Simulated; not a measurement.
## VOF2 (model structure): convergence and level of theory in optics

Aim: to see which settings the spectrum of VOF2 (model structure) depends on, and what each costs. The structure is a model built here, which may or may not match a known phase.

Main program and level: unnamed code; DFT, PBE+U, plane-wave PAW, default files, scalar-relativistic, independent-particle optical response without local fields.

**1. Set-up**

The cell holds 4 atoms: 1 V, 2 F and 1 O. Cell: a = 4.143 Å, b = 2.832 Å, c = 29.152 Å, α = 90.0°, β = 90.0°, γ = 46.9°. All Cl replaced by F in a single layer of VCl2O. Vacuum lies along c. The height across the vacuum is the one that the program set for its solve, not the one typed.

**2. Relaxation**

The structure was built or cut out here, so it is relaxed before any spectrum is computed.

This step: DFT, PBE+U, plane-wave PAW, default files, scalar-relativistic, relaxation.

Contents of input.yaml:

```yaml
crystal:
  lattice:
    - [4.1428431, 0.0, 0.0]
    - [1.93628, 2.06700846, 0.0]
    - [0.0, 0.0, 19.3096772]
  atoms:
    - { symbol: V, position: [0.94254375, 0.55745625, 0.5], spin: 2.0 }
    - { symbol: F, position: [0.0, 0.0, 0.43071067] }
    - { symbol: F, position: [0.0, 0.0, 0.56928933] }
    - { symbol: O, position: [0.490959, 0.009041, 0.5] }
  periodic: [true, true, false]
magnetization:
  spin_polarized: true
kpoints:
  mp_grid: { grid: [13, 13, 1] }
scf:
  occupations: { method: fermi_dirac, width: 0.05 }
hamiltonian:
  xc: pbe
  pseudopotentials: { kind: paw }
  hubbard: [{ species: V, l: d, u_eff: 3.25 }]
output:
  forces: true
  stress: true
relax:
  f_tol: 0.02
  max_steps: 50
  cell: {}
```

On the command line:

```sh
$ dft run input.yaml --threads 4 --pin off --max-ram 8192MiB --backend cpu --events-out ev --progress --plain --runs-dir out
```

Numbers of over 12 decimals in the logs are rounded to 6 here.

The program printed:

```text
[...]
cell:  # Å, volume = 336.1640 Å³
    - [4.843771, -0.354269, 0]
    - [2.087122, 2.228035, 0]
    - [0, 0, 29.151818]
  atoms:
    - { symbol: V, position: [0.933570, 0.566430, 0.331192] }
    - { symbol: F, position: [-0.00101033, 0.00101033, 0.288756] }
    - { symbol: F, position: [-0.00101033, 0.00101033, 0.373628] }
    - { symbol: O, position: [0.501953, -0.00195303, 0.331192] }
[key lines of the parts left out:]
SCF converged after 8 iterations
Magnetization: 1.0000 μB (17.0000 up, 16.0000 down)
Free energy (F): -5096.438309 eV
Fermi energy:    -7.002465 eV
P = ½ c Tr σ = 0.0112 N/m
```

The job ended after 3.7 min (4 threads of Intel Xeon 6975P-C (Granite Rapids), shared host; peak memory 1.3 GiB).

With the open boundary the program solves in a cell lengthened to 29.2 Å along the normal; volumes below are of that cell.

Relaxation path:

```tsv
step	energy less that of the first step (eV)	largest force component (eV/Å)	volume (Å³)
1	0.0000	10.3350	249.64
2	-2.7005	4.5603	264.02
3	-4.1397	1.6479	279.99
4	-4.7700	0.2779	301.03
5	-4.8114	0.2339	304.79
6	-4.8127	0.6683	312.18
7	-4.8355	0.0374	309.35
8	-4.8363	0.0201	309.79
9	-4.8363	0.0036	309.86
10*	-5.1750	0.1049	309.86
11	-5.2775	0.1128	323.88
12	-5.2933	0.1084	331.25
13	-5.2925	0.0557	334.20
14	-5.1210	1.3313	334.29
15	-5.2939	0.0574	333.60
16	-5.2944	0.0055	333.36
17	-5.2938	0.0085	333.83
18*	-5.3277	0.0085	333.83
19	-5.3273	0.0280	336.12
20	-5.3272	0.0026	336.16
21*	-5.3291	0.0028	336.16
21*	-5.3291	0.0028	336.16
```

Relaxation steps marked * repeat the geometry before them on a plane-wave basis chosen anew for their cell, so energy and pressure can jump there. Relaxation step 14 was tried and not accepted.

The run keeps the 4 symmetry operations that it works with, so distortions that break them were not tested.

```tsv
cell as run	before	after	change
a (Å)	4.143	4.857	+17.2 %
b (Å)	2.832	3.053	+7.8 %
γ (°)	46.87	51.05	+8.9 %
```

The atoms that moved most (Å, along periodic axes as changes of fractional coordinates times the final cell, across vacuum about the mean position):

```tsv
atom	dx	dy	dz	length
F2	-0.003	0.003	0.101	0.101
F3	-0.003	0.003	-0.101	0.101
O4	0.030	-0.028	0.000	0.042
V1	-0.025	0.023	0.000	0.034
```

Final coordinates:

```xyz
4
Lattice="4.8438 -0.3543 0.0000 2.0871 2.2280 0.0000 0.0000 0.0000 29.1518" Properties=species:S:1:pos:R:3
V     5.7042    0.9313    9.6548
F    -0.0028    0.0026    8.4177
F    -0.0028    0.0026   10.8919
O     2.4273   -0.1822    9.6548
```

The relaxation ends with a largest force component of 0.0028 eV/Å.

**3. Spectrum**

The spectrum is a sum over vertical transitions between filled and empty bands at the fixed density, so many empty bands are needed.

This step: DFT, PBE+U, plane-wave PAW, default files, scalar-relativistic, independent-particle optical response without local fields.

Contents of input.yaml:

```yaml
crystal:
  lattice:
    - [4.8437713203, -0.3542688859, 0.0]
    - [2.087122427, 2.2280350603, 0.0]
    - [0.0, 0.0, 17.47]
  atoms:
    - { symbol: V, position: [0.9335703784, 0.5664296216, 0.5], spin: 2.0 }
    - { symbol: F, position: [-0.00101033, 0.00101033, 0.4291877162] }
    - { symbol: F, position: [-0.00101033, 0.00101033, 0.5708122838] }
    - { symbol: O, position: [0.5019530315, -0.0019530315, 0.5] }
magnetization:
  spin_polarized: true
kpoints:
  mp_grid: { grid: [11, 11, 1] }
scf:
  occupations: { method: gaussian, width: 0.02 }
hamiltonian:
  xc: pbe
  pseudopotentials: { kind: paw }
  hubbard: [{ species: V, l: d, u_eff: 3.25 }]
output:
  optics:
    e_range: [0, 20]
    de: 0.05
    sigma: 0.15
    nscf_kmesh: { grid: [20, 20, 1] }
    bands: { spectra_wanted_up_to: 20 }
```

The program printed:

```text
[...]
Crystal: 4 atoms, lattice volume = 201.455 Å³
Basis set: ecut = 420 eV, 3921 PW (Γ)
Bands: 22, of which v1, the nominal top of the filled ones, is band 17 counted from 1 (16 counted from 0)
[...]
k-points: 36 of 121 (time reversal used)
[...]
SCF 1 converged in 19 iterations: F = -5096.438262 eV  dr2 = 3.17e-12
[...]
SCF converged after 19 iterations
Magnetization: 1.0000 μB (17.0000 up, 16.0000 down)
[...]
Free energy (F): -5096.438262 eV
[...]
Fermi energy:    -4.011558 eV
[...]
(head of the table of spectra)
# eps_inf(xx yy zz) = 1.935039 1.893816 1.433568
# eps_inf_bands = all
# eps_inf_summed_bands(xx yy zz) = 1.902553 1.861067 1.397891
# eps_inf_completed(xx yy zz) = 1.935039 1.893816 1.433568
# k_sum = mesh_cells
# eps2_relative_error = 0.0049
# eps_inf_relative_error = 0.0045
# f_sum_n_eff(xx yy zz) = 14.856441 14.818888 14.253397 of n_electrons = 33.000000
# f_sum_n_eff_momentum_only(xx yy zz) = 11.468112 11.456883 11.118815
# n_bands = 68
# n_bands_set_by = photon_energy
# valid_up_to_ev = 26.367859
# evaluated_top_ev = 95.400000
# all_electron_strengths = true
# band_completion = completed
# lanczos_steps = 7
# wanted_up_to_ev = 20.000000
# change_inside_cells = 0.0005 (estimated)
```

It took 1.8 min on 4 threads; peak memory 4.1 GiB; 6.5 min of CPU time.

This step gave:

- magnetization: 1.000 μB
- absolute magnetization: 1.346 μB
- site moments: 0.7559, 0.002329, 0.002329, -0.1219 μB
- static polarisability along x: 1.300 Å
- onset (0.5 % absorbance, or the direct gap if higher): 3.462 eV
- strongest absorbance peak: 5.458 eV
- peak absorbance: 7.570 %
- least direct gap on the mesh: 2.646 eV
- bands summed: 68
- spectra valid up to: 26.37 eV
- program's estimate of the k-sum error in Im epsilon: 0.49 %
- electrons in the f-sum: 14.86

Table of absorbance of the free sheet by photon energy; read off at these points:

```tsv
photon energy (eV)	E ∥ x (%)	E ∥ y (%)
2.00	0	0
2.50	0.0253	0.0284
3.00	0.200	0.210
3.50	0.683	0.622
4.00	5.85	5.28
4.10	6.23	5.63
4.50	5.22	4.71
5.00	6.89	6.30
5.50	7.49	6.81
6.00	5.68	5.31
6.20	6.39	5.90
6.50	5.21	4.83
7.00	6.55	6.78
7.40	7.39	7.80
7.50	7.17	7.60
8.00	3.51	3.53
8.50	5.26	5.67
8.65	5.77	6.22
9.00	4.19	4.36
9.50	2.56	2.59
10.00	1.84	1.83
10.50	1.70	1.70
11.00	1.29	1.25
11.50	1.45	1.39
12.00	1.39	1.35
12.50	1.45	1.42
13.00	1.45	1.43
13.50	1.98	2.01
14.00	2.56	2.57
14.50	2.56	2.58
15.00	3.23	3.28
15.50	3.29	3.37
16.00	2.97	3.05
16.50	4.40	4.62
17.00	4.13	4.26
17.50	3.74	3.81
18.00	4.49	4.52
18.50	4.78	4.82
19.00	4.72	4.89
19.50	4.81	4.98
20.00	4.87	5.02
```

**4. Uniaxial strain, x +6.0 %**

How does the response follow a deformation of the cell?

input.yaml, the sections that differ from step 3:

```yaml
crystal:
  lattice:
    - [5.1343975995, -0.3542688859, 0.0]
    - [2.2123497726, 2.2280350603, 0.0]
    - [0.0, 0.0, 17.47]
  atoms:
    - { symbol: V, position: [0.9335703784, 0.5664296216, 0.5], spin: 2.0 }
    - { symbol: F, position: [-0.00101033, 0.00101033, 0.4291877162] }
    - { symbol: F, position: [-0.00101033, 0.00101033, 0.5708122838] }
    - { symbol: O, position: [0.5019530315, -0.0019530315, 0.5] }
kpoints:
  mp_grid: { grid: [7, 11, 1] }
output:
  optics:
    e_range: [0, 20]
    de: 0.05
    sigma: 0.15
    nscf_kmesh: { grid: [12, 20, 1] }
    bands: { spectra_wanted_up_to: 20 }
# magnetization, scf, hamiltonian: as in step 3
```

The program printed:

```text
[...]
Crystal: 4 atoms, lattice volume = 213.543 Å³
Basis set: ecut = 420 eV, 4183 PW (Γ)
Bands: 22, of which v1, the nominal top of the filled ones, is band 17 counted from 1 (16 counted from 0)
[...]
k-points: 39 of 77 (time reversal used)
[...]
SCF 1 converged in 19 iterations: F = -5096.297466 eV  dr2 = 9.16e-12
[...]
SCF converged after 19 iterations
Magnetization: 1.0000 μB (17.0000 up, 16.0000 down)
[...]
Free energy (F): -5096.297466 eV
[...]
Fermi energy:    -4.415052 eV
[...]
(head of the table of spectra)
# eps_inf(xx yy zz) = 2.039322 1.916610 1.426773
# eps_inf_bands = all
# eps_inf_summed_bands(xx yy zz) = 2.007100 1.884299 1.391773
# eps_inf_completed(xx yy zz) = 2.039322 1.916610 1.426773
# k_sum = mesh_cells
# eps2_relative_error = 0.0009
# eps_inf_relative_error = 0.0046
# f_sum_n_eff(xx yy zz) = 14.612690 14.583644 14.072072 of n_electrons = 33.000000
# f_sum_n_eff_momentum_only(xx yy zz) = 11.363891 11.390941 11.041558
# n_bands = 69
# n_bands_set_by = photon_energy
# valid_up_to_ev = 26.303591
# evaluated_top_ev = 95.300000
# all_electron_strengths = true
# band_completion = completed
# lanczos_steps = 7
# wanted_up_to_ev = 20.000000
# change_inside_cells = 0.0007 (estimated)
```

Run time: 2.3 min. Hardware: 4 threads; peak memory 3.9 GiB; 8.4 min of CPU time.

This step gave:

```
absolute magnetization                                : 1.478 μB
site moments                                          : 0.8271, -0.003961, -0.003961, -0.1698 μB
static polarisability along x                         : 1.445 Å
onset (0.5 % absorbance, or the direct gap if higher) : 2.941 eV
strongest absorbance peak                             : 5.027 eV
peak absorbance                                       : 8.540 %
least direct gap on the mesh                          : 2.513 eV
bands summed                                          : 69
spectra valid up to                                   : 26.30 eV
program's estimate of the k-sum error in Im epsilon   : 0.09 %
electrons in the f-sum                                : 14.61
```

The atoms keep their fractional positions in the strained cell; they aren't relaxed.

The absorbance of the free sheet, E ∥ x has structure finer than the step of the table below, so its rows give means over 0.5 eV, whole bins alone (the curve runs from 0 to 20 eV). Peaks (eV: height): base run 4.10: 6.23, 5.45: 7.57, 7.40: 7.39, 8.65: 5.77, 19.20: 5.26; uniaxial strain, x +6.0 % 3.60: 5.94, 5.05: 8.49, 6.55: 7.29, 8.10: 5.93, 18.65: 4.59.

The runs together, line E ∥ x. The absorbance of the free sheet, E ∥ x by photon energy; means over each step:

```tsv
photon energy (eV)	base run (%)	uniaxial strain, x +6.0 % (%)
2.0	0	1.5e-4
2.5	0.0564	0.127
3.0	0.199	1.03
3.5	0.922	5.12
4.0	5.21	4.27
4.5	5.45	5.44
5.0	6.59	7.54
5.5	6.95	5.50
6.0	5.90	5.43
6.5	5.28	6.54
7.0	6.11	5.74
7.5	6.73	4.54
8.0	4.02	5.27
8.5	5.48	3.74
9.0	4.23	2.54
9.5	2.51	1.75
10.0	1.83	1.39
10.5	1.67	1.16
11.0	1.31	1.15
11.5	1.40	1.41
12.0	1.41	1.50
12.5	1.45	1.57
13.0	1.51	1.80
13.5	1.98	2.23
14.0	2.48	2.67
14.5	2.60	3.03
15.0	3.09	3.25
15.5	3.13	3.25
16.0	3.15	3.83
16.5	4.38	3.90
17.0	4.14	3.94
17.5	3.81	4.30
18.0	4.53	4.11
18.5	4.74	4.44
19.0	4.73	4.15
19.5	4.78	4.11
```

The static polarisability goes from 1.30 to 1.44 Å, the least direct gap goes from 2.65 to 2.51 eV, the onset goes from 3.46 to 2.94 eV and the strongest peak goes from 5.46 to 5.03 eV, at 1.3 times the base run's time.

**5. A changed input**

In this try the input is made faulty on purpose, to show what that does.

input.yaml, as its differences from that of step 4:

```diff
@@ -2,4 +2,4 @@
   lattice:
-    - [5.1343975995, -0.3542688859, 0.0]
-    - [2.2123497726, 2.2280350603, 0.0]
+    - [4.8437713203, -0.3542688859, 0.0]
+    - [2.087122427, 2.2280350603, 0.0]
     - [0.0, 0.0, 17.47]
@@ -13,5 +13,6 @@
 kpoints:
-  mp_grid: { grid: [7, 11, 1] }
+  mp_grid: { grid: [11, 11, 1] }
 scf:
   occupations: { method: gaussian, width: 0.02 }
+  max_iter: 60
 hamiltonian:
@@ -25,3 +26,4 @@
     sigma: 0.15
-    nscf_kmesh: { grid: [12, 20, 1] }
+    nscf_kmesh: { grid: [20, 20, 1] }
     bands: { spectra_wanted_up_to: 20 }
+    scheme: cold
```

The program printed:

```text
Error: YAML parse error: error: line 29 column 13: output.optics.scheme: cold is refused: its kernel is skewed, so a line and its antiresonant partner do not cancel as a pair of levels closes, which can overweight such pairs tenfold and more. Type one of fermi_dirac, gaussian, methfessel_paxton (the default is gaussian). cold is still served as scf.occupations.method
  --> <input>:29:13
   |
27 |     nscf_kmesh: { grid: [20, 20, 1] }
28 |     bands: { spectra_wanted_up_to: 20 }
29 |     scheme: cold
```

Wall time 0.02 s (4 threads); peak memory 0.03 GiB.

The run ended with an error.

The fault put into the input: cold smearing asked as the line shape (output.optics.scheme = "cold").

The cure is to go back to the base run's input.

**6. Functional PBEsol**

Another local or semilocal functional on the same cell shows how much of the result is the choice of functional.

This step: DFT, PBEsol+U, plane-wave PAW, default files, scalar-relativistic, independent-particle optical response without local fields.

input.yaml, as its differences from that of step 5:

```diff
@@ -16,5 +16,4 @@
   occupations: { method: gaussian, width: 0.02 }
-  max_iter: 60
 hamiltonian:
-  xc: pbe
+  xc: pbesol
   pseudopotentials: { kind: paw }
@@ -28,2 +27 @@
     bands: { spectra_wanted_up_to: 20 }
-    scheme: cold
```

The program printed:

```text
[...]
Crystal: 4 atoms, lattice volume = 201.455 Å³
Basis set: ecut = 420 eV, 3921 PW (Γ)
Bands: 22, of which v1, the nominal top of the filled ones, is band 17 counted from 1 (16 counted from 0)
[...]
k-points: 36 of 121 (time reversal used)
[...]
SCF 1 converged in 19 iterations: F = -5046.660355 eV  dr2 = 8.96e-12
[...]
SCF converged after 19 iterations
Magnetization: 1.0000 μB (17.0000 up, 16.0000 down)
[...]
Free energy (F): -5046.660355 eV
[...]
Fermi energy:    -4.020152 eV
[...]
(head of the table of spectra)
# eps_inf(xx yy zz) = 1.948457 1.907476 1.439345
# eps_inf_bands = all
# eps_inf_summed_bands(xx yy zz) = 1.916275 1.875037 1.403975
# eps_inf_completed(xx yy zz) = 1.948457 1.907476 1.439345
# k_sum = mesh_cells
# eps2_relative_error = 0.0047
# eps_inf_relative_error = 0.0044
# f_sum_n_eff(xx yy zz) = 14.962707 14.926500 14.364534 of n_electrons = 33.000000
# f_sum_n_eff_momentum_only(xx yy zz) = 11.588126 11.578225 11.239075
# n_bands = 68
# n_bands_set_by = photon_energy
# valid_up_to_ev = 26.239859
# evaluated_top_ev = 95.200000
# all_electron_strengths = true
# band_completion = completed
# lanczos_steps = 7
# wanted_up_to_ev = 20.000000
# change_inside_cells = 0.0005 (estimated)
```

Wall time 1.7 min (4 threads); peak memory 4.2 GiB.

Read-outs, printed or worked out from the files:

| Quantity | Value |
| --- | --- |
| absolute magnetization | 1.361 μB |
| site moments | 0.7557, -5.29e-4, -5.29e-4, -0.1251 μB |
| static polarisability along x | 1.319 Å |
| onset (0.5 % absorbance, or the direct gap if higher) | 3.455 eV |
| strongest absorbance peak | 5.450 eV |
| peak absorbance | 7.736 % |
| least direct gap on the mesh | 2.526 eV |
| bands summed | 68 |
| spectra valid up to | 26.24 eV |
| program's estimate of the k-sum error in Im epsilon | 0.47 % |
| electrons in the f-sum | 14.96 |

The absorbance of the free sheet, E ∥ x has structure finer than the step of the table below, so its rows give means over 1 eV, whole bins alone (the curve runs from 0 to 20 eV). Peaks (eV: height): base run 4.1: 6.23, 5.5: 7.57, 7.4: 7.39, 8.7: 5.77, 19.2: 5.26; functional PBEsol 4.1: 6.09, 5.5: 7.74, 7.0: 6.94, 7.5: 7.00, 8.8: 5.55, 18.3: 5.16.

The runs together, line E ∥ x. Absorbance of the free sheet, E ∥ x against photon energy; means over each step:

```tsv
photon energy (eV)	base run (%)	functional PBEsol (%)
1	0	0
2	0.00135	0.00932
3	0.206	0.228
4	4.39	4.46
5	6.43	6.48
6	6.06	6.05
7	6.08	6.01
8	4.89	5.09
9	4.21	4.22
10	1.89	1.99
11	1.41	1.49
12	1.42	1.49
13	1.59	1.68
14	2.39	2.50
15	3.00	3.09
16	3.45	3.51
17	4.11	4.10
18	4.48	4.61
19	4.74	4.77
```

The static polarisability goes from 1.30 to 1.32 Å, the least direct gap goes from 2.65 to 2.53 eV, the onset stays at 3.46 eV and the strongest peak hardly moves (5.458 to 5.450 eV), at about the same cost.

**7. Scissors of 0.5 eV**

The gap is opened by hand; the transitions move up and the static response falls.

This step: DFT, PBE+U, plane-wave PAW, default files, scalar-relativistic, independent-particle optical response without local fields.

input.yaml, as its differences from that of step 6:

```diff
@@ -17,3 +17,3 @@
 hamiltonian:
-  xc: pbesol
+  xc: pbe
   pseudopotentials: { kind: paw }
@@ -25,2 +25,3 @@
     sigma: 0.15
+    scissors: 0.5
     nscf_kmesh: { grid: [20, 20, 1] }
```

The program printed:

```text
[...]
Crystal: 4 atoms, lattice volume = 201.455 Å³
Basis set: ecut = 420 eV, 3921 PW (Γ)
Bands: 22, of which v1, the nominal top of the filled ones, is band 17 counted from 1 (16 counted from 0)
[...]
k-points: 36 of 121 (time reversal used)
[...]
SCF 1 converged in 19 iterations: F = -5096.438262 eV  dr2 = 3.17e-12
[...]
SCF converged after 19 iterations
Magnetization: 1.0000 μB (17.0000 up, 16.0000 down)
[...]
Free energy (F): -5096.438262 eV
[...]
Fermi energy:    -4.011558 eV
[...]
(head of the table of spectra)
# eps_inf(xx yy zz) = 1.865853 1.828898 1.413970
# eps_inf_bands = all
# eps_inf_summed_bands(xx yy zz) = 1.831628 1.794394 1.376303
# eps_inf_completed(xx yy zz) = 1.865853 1.828898 1.413970
# k_sum = mesh_cells
# eps2_relative_error = 0.0049
# eps_inf_relative_error = 0.0046
# f_sum_n_eff(xx yy zz) = 14.544444 14.504538 13.912707 of n_electrons = 33.000000
# f_sum_n_eff_momentum_only(xx yy zz) = 11.231036 11.217033 10.870145
# n_bands = 65
# n_bands_set_by = photon_energy
# valid_up_to_ev = 25.690132
# evaluated_top_ev = 94.650000
# all_electron_strengths = true
# band_completion = completed
# lanczos_steps = 7
# wanted_up_to_ev = 20.000000
# change_inside_cells = 0.0005 (estimated)
```

The job ended after 93 s (4 threads; peak memory 4.1 GiB; 5.7 min of CPU time).

Numbers from this step:

| Property | Result |
| --- | --- |
| absolute magnetization | 1.346 μB |
| site moments | 0.7559, 0.002329, 0.002329, -0.1219 μB |
| static polarisability along x | 1.204 Å |
| onset (0.5 % absorbance, or the direct gap if higher) | 3.948 eV |
| strongest absorbance peak | 5.957 eV |
| peak absorbance | 8.204 % |
| least direct gap on the mesh | 3.146 eV |
| bands summed | 65 |
| spectra valid up to | 25.69 eV |
| program's estimate of the k-sum error in Im epsilon | 0.49 % |
| electrons in the f-sum | 14.54 |

(Continued in part 2 of 2.)

[Logs are printed without paths, hosts, clocks, repeated set-up lines and the standing remarks that a program may print on its own settings, such as how far it seeks lower states.]

[Hosts, paths, dates, database ids (printed as entryN), source tags and the programs' standing remarks are cut or masked in the printed files.]
